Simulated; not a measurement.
## Pa (I4/mmm, 1 atom in the cell): heat capacity C_V against temperature, fitted and tested on a withheld row

System: Pa (I4/mmm, 1 atom in the cell), 1 Pa in the cell. Cell as run: a = 3.218, b = 3.218, c = 3.218 Å, angles 104.3, 104.3, 120.4°, 1 atoms. From the study “Lattice dynamics of Pa (I4/mmm, 1 atom in the cell)”.

Method: DFT PBEsol, scalar-relativistic, plane waves, PAW. Settings shared by all rows: cutoff 420 eV, 16×16×16 k-mesh, 4×4×4 q-mesh, Methfessel-Paxton occupations, smearing width 0.2 eV. The volume was held at that of the database entry and not relaxed, so the modes belong to a cell under -6.10 GPa at this level. Spin-orbit coupling is left out, which can matter for the heavy elements here. These are harmonic frequencies at zero temperature: anharmonic shifts, linewidths and thermal expansion are left out.

Harmonic thermodynamic functions per atom, from the density of states. Interpolated from a 4×4×4 q mesh.

Results; the value marked ? is withheld:

| temperature (K) | heat capacity C_V (J/mol-atom/K) |
| --- | --- |
| 0 | 0.00 |
| 50 | 16.48 |
| 100 | 22.31 |
| 200 | ? |
| 300 | 24.63 |
| 400 | 24.76 |

Q: Choose a law, fit it, and give the withheld heat capacity C_V (temperature = 200 K).

**Law.** At high temperature the harmonic heat capacity approaches 3R as C_V = 3R (1 − Θ²/20T²), a straight line in 1/T², with Θ the second-moment Debye temperature. Only rows above 0.85 × 3R are used. In symbols, C_V = c0 + c1 (10⁴/T²), with heat capacity C_V in J/mol-atom/K.

**Fit.** Least squares on 3 rows: the means are 0.391203 for 10⁴/T² and 23.9 for the value; the sums about the means are Sxx = 0.557132 and Sxy = -1.45514. So c1 = Sxy/Sxx = -2.6118 and c0 = 23.9 − c1 × 0.391203 = 24.9218.

| temperature (K) | 10⁴/T² | computed | fit | computed − fit |
| --- | --- | --- | --- | --- |
| 100 | 1 | 22.31 | 22.310 | 0.000 |
| 300 | 0.11111 | 24.63 | 24.632 | -0.002 |
| 400 | 0.0625 | 24.76 | 24.759 | 0.001 |

The intercept, 24.92, stands against 3R = 24.94 J/(mol K). From the slope, Θ = √(−20 × 10⁴ c1 / c0) = 145 K. The 1/T⁴ term that the line leaves out flattens the slope, so this Θ is somewhat low.

**Prediction.** At temperature = 200 K, 10⁴/T² = 0.25, so the law predicts 24.269 J/mol-atom/K. The computed value is 24.24 J/mol-atom/K, 0.029 below the prediction (0.1 % of it). The row lies between fitted rows, so this is an interpolation.

Run time: 1.7 min on 8 threads of Intel Xeon 6975P-C (Granite Rapids), shared host (DFPT phonons, PBEsol, Pa, 1 atom, k-mesh 16×16×16, cutoff 420 eV, q-mesh 4×4×4).

[Hosts, paths, dates, database ids (printed as entryN), source tags and the programs' standing remarks are cut or masked in the printed files.]
